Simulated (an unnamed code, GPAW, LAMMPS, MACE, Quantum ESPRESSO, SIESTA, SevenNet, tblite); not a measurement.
**How far do other methods lie from plane waves? Amorphous 28Y2O3-72Al2O3 (mol %) (90 atoms)**

Aim: forces, pressure and gap of amorphous 28Y2O3-72Al2O3 (mol %) (90 atoms) at one geometry, from other programs and methods, against plane-wave PBE.

Results are calculated, not measured.

## 1. The structure

The cell holds 90 atoms (10 Y, 26 Al and 54 O), with edges of 10.19, 10.19 and 10.19 Å. Recipe: 90 atoms (10 Er, 26 Al, 54 O) placed at random at 4.86 g/cm³, melted at 5000 K for 10 ps at fixed volume with the Morse and Coulomb pair potential with partial charges (Pedone, Malavasi, Menziani, Cormack and Segre, J. Phys. Chem. B 110, 11780 (2006)). Quenched from 5000 K to 300 K at 20 K/ps and fixed volume, held 10 ps at zero pressure, then minimised at fixed cell. Then Er was replaced by Y and the cell scaled by 1.009 (the potential has no terms for the new elements, so the cell is a start for a DFT relaxation). The density is 3.85 g/cm³.

## 2. The reference input

Quantum ESPRESSO 7.5: Kohn-Sham DFT, PBE, SSSP efficiency 1.3.0 pseudopotentials, plane waves. Its input, pw.in:

```
&control
  calculation = 'scf'
  pseudo_dir = './pseudo'
  outdir = './tmp'
  disk_io = 'none'
  tprnfor = .true.
  tstress = .true.
/
&system
  ibrav = 0
  nat = 90
  ntyp = 3
  ecutwfc = 60
  ecutrho = 480
  nosym = .true.
  occupations = 'smearing'
  smearing = 'fd'
  degauss = 0.003675
/
&electrons
  conv_thr = 4.5e-07
  electron_maxstep = 100
  mixing_beta = 0.4
  mixing_mode = 'plain'
  diagonalization = 'david'
/
ATOMIC_SPECIES
Y 88.906 Y.upf
Al 26.982 Al.upf
O 15.999 O.upf
CELL_PARAMETERS angstrom
10.19357 0.00000 0.00000
0.00000 10.19357 0.00000
0.00000 0.00000 10.19357
ATOMIC_POSITIONS crystal
Y 0.73258 0.40312 0.69208
Y 0.54627 0.33671 0.47243
Y 0.59786 0.28058 0.03834
Y 0.77624 0.74664 0.71777
[... 84 atom lines left out ...]
O 0.34911 0.42911 0.43220
O 0.02115 0.80070 0.31687
K_POINTS gamma
```

```console
$ OMP_NUM_THREADS=1 mpirun -np 4 pw.x -in pw.in > output.txt
```

It took 3 min on 4 MPI ranks of Arm Neoverse V1, shared host; peak memory 3.5 GiB.

It converged with an r.m.s. force component of 0.45 eV/Å and a pressure of 6.4 GPa.

Its highest filled and lowest empty levels lie 4.03 eV apart on its k-points.

## 3. The other programs

- GPAW 26.7.0: PAW with atomic orbitals (LCAO), plane waves or a real-space grid of spacing h.
- MACE: machine-learned potential, published weights.
- SIESTA 5.4.2: numerical atomic orbitals, whose automatically made sets are far from complete, with PseudoDojo norm-conserving potentials that we converted to its format (checked against plane waves on the same files for H, C, O, Si, Ge and Ca alone); labels give functional, basis size, energy shift and mesh cutoff.
- SevenNet: machine-learned potential, published weights.
- tblite 0.8.0: extended tight binding, driven from Python.

All use the same cell and atoms, and the electronic-structure runs the same k-mesh.

## 4. Side by side

Differences are against the reference: forces as r.m.s. over components, share as that over the reference's r.m.s. force, slope as the fitted ratio of a run's forces to the reference's.

| run | Δ force, r.m.s. (meV/Å) | share (%) | slope | Δ pressure (GPa) | Δ gap (eV) | cores | CPU time | memory (GiB) |
| --- | --- | --- | --- | --- | --- | --- | --- | --- |
| reference | - | - | - | - | - | 4 | 12 min | 3.5 |
| GPAW PBE, LCAO dzp, h 0.18 Å | 180 | 40.2 | 1.250 | - | -0.0921 | 1 | - | - |
| GPAW PBE, LCAO dzp, h 0.22 Å (coarse) | 197 | 44.1 | 1.246 | - | -0.098 | 1 | - | - |
| GPAW PBE, LCAO sz(dzp), h 0.18 Å (coarse) | 459 | 103 | 1.476 | - | -0.540 | 1 | - | - |
| GPAW RPBE, LCAO dzp, h 0.18 Å | 214 | 47.8 | 1.292 | - | 0.0356 | 1 | - | - |
| MACE MPA-0 medium potential | 106 | 23.7 | 0.887 | 0.587 | - | 1 | - | - |
| SIESTA PBE, DZ, shift 0.01 Ry, mesh 500 Ry (coarse) | 400 | 89.5 | 1.470 | 6.00 | -0.133 | 2 | - | - |
| SIESTA PBE, DZP, shift 0.01 Ry, mesh 150 Ry (coarse) | 119 | 26.7 | 1.159 | 1.86 | -0.0463 | 2 | - | - |
| SIESTA PBE, DZP, shift 0.01 Ry, mesh 500 Ry | 116 | 25.9 | 1.159 | 1.87 | -0.0462 | 2 | - | - |
| SevenNet 0 potential | 88.2 | 19.7 | 0.883 | 0.04 | - | 1 | - | - |
| SevenNet l3i5 potential | 78.4 | 17.5 | 0.899 | 0.0904 | - | 1 | - | - |
| tblite GFN1-xTB | 564 | 126 | 0.847 | 6.03 | - | 1 | - | - |

Rows marked coarse were listed beforehand as settings not expected to be converged; some can still land near the reference.

CPU time is summed over cores on shared hosts, so it is rough.

## 5. What came out

Forces lie from 18 % (SevenNet l3i5 potential) to 126 % (tblite GFN1-xTB) of the reference's r.m.s. force of 0.45 eV/Å away from it. The PBE runs in local orbitals, coarse settings apart, differ by 26 % (SIESTA PBE, DZP, shift 0.01 Ry, mesh 500 Ry) to 40 % (GPAW PBE, LCAO dzp, h 0.18 Å); basis, grid and potentials can all enter. Tight binding differs by 126 % (tblite GFN1-xTB); it is another model, with fitted parameters of its own, and the xTB methods hold dispersion. Machine-learned potentials differ by 18 % (SevenNet l3i5 potential) to 24 % (MACE MPA-0 medium potential); they were trained on other programs' data.

Rows with another functional or a dispersion term differ by 48 % (GPAW RPBE, LCAO dzp, h 0.18 Å), which mixes the change of model with differences of basis and potentials. Runs with settings chosen to be coarse differ by 27 % (SIESTA PBE, DZP, shift 0.01 Ry, mesh 150 Ry) to 103 % (GPAW PBE, LCAO sz(dzp), h 0.18 Å), their programs' other errors included. GPAW PBE, LCAO dzp, h 0.18 Å stiffens the forces by a factor of 1.25 while following their directions (correlation 0.970). From GPAW PBE, LCAO dzp, h 0.22 Å to the finer GPAW PBE, LCAO dzp, h 0.18 Å the share falls from 44 to 40 %. From SIESTA PBE, DZP, shift 0.01 Ry, mesh 150 Ry to the finer SIESTA PBE, DZP, shift 0.01 Ry, mesh 500 Ry the share goes from 26.7 to 25.9 %, so the grid isn't what parts these runs from the reference. Pressures at PBE, coarse settings apart, lie +1.87 GPa from the reference's. Gaps at PBE, coarse settings apart, lie -0.09 to -0.05 eV from the reference's.

**Limits.** Periodic xTB results under one method name differ between programs and library versions. The reference's pressure holds the uncorrected Pulay stress of its 60 Ry basis, so small pressure differences may be the reference's own error. Machine-learned potentials mimic data converged in k, so the reference's own k-point error enters their differences. The quench rate of 20 K/ps is many orders above laboratory rates, so the cell is likely richer in defects and strain than a real sample. The network of bonds at the start is that of the classical potential that made the cell, and needn't be the one that DFT or experiment would give. The reference's stress is far from hydrostatic: its diagonal is 6.7, 4.6, 7.9 GPa, compression counted positive. The electronic-structure runs sample only Γ, in a cell whose shortest periodic width is 10 Å. The reference's pressure of 6.4 GPa reflects the volume that the recipe set, positions that aren't this level's minimum and the basis. Where levels are smeared, the DFT runs use Fermi–Dirac occupations at 580 K (0.05 eV), and energies are free energies. The reference's cutoffs and mesh weren't converged further here.

[Logs are printed without paths, hosts, clocks, repeated set-up lines and the standing remarks that a program may print on its own settings, such as how far it seeks lower states.]

[Hosts, paths, dates, database ids (printed as entryN), source tags and the programs' standing remarks are cut or masked in the printed files.]

[Cells were taken only where this reference lay near another plane-wave run.]
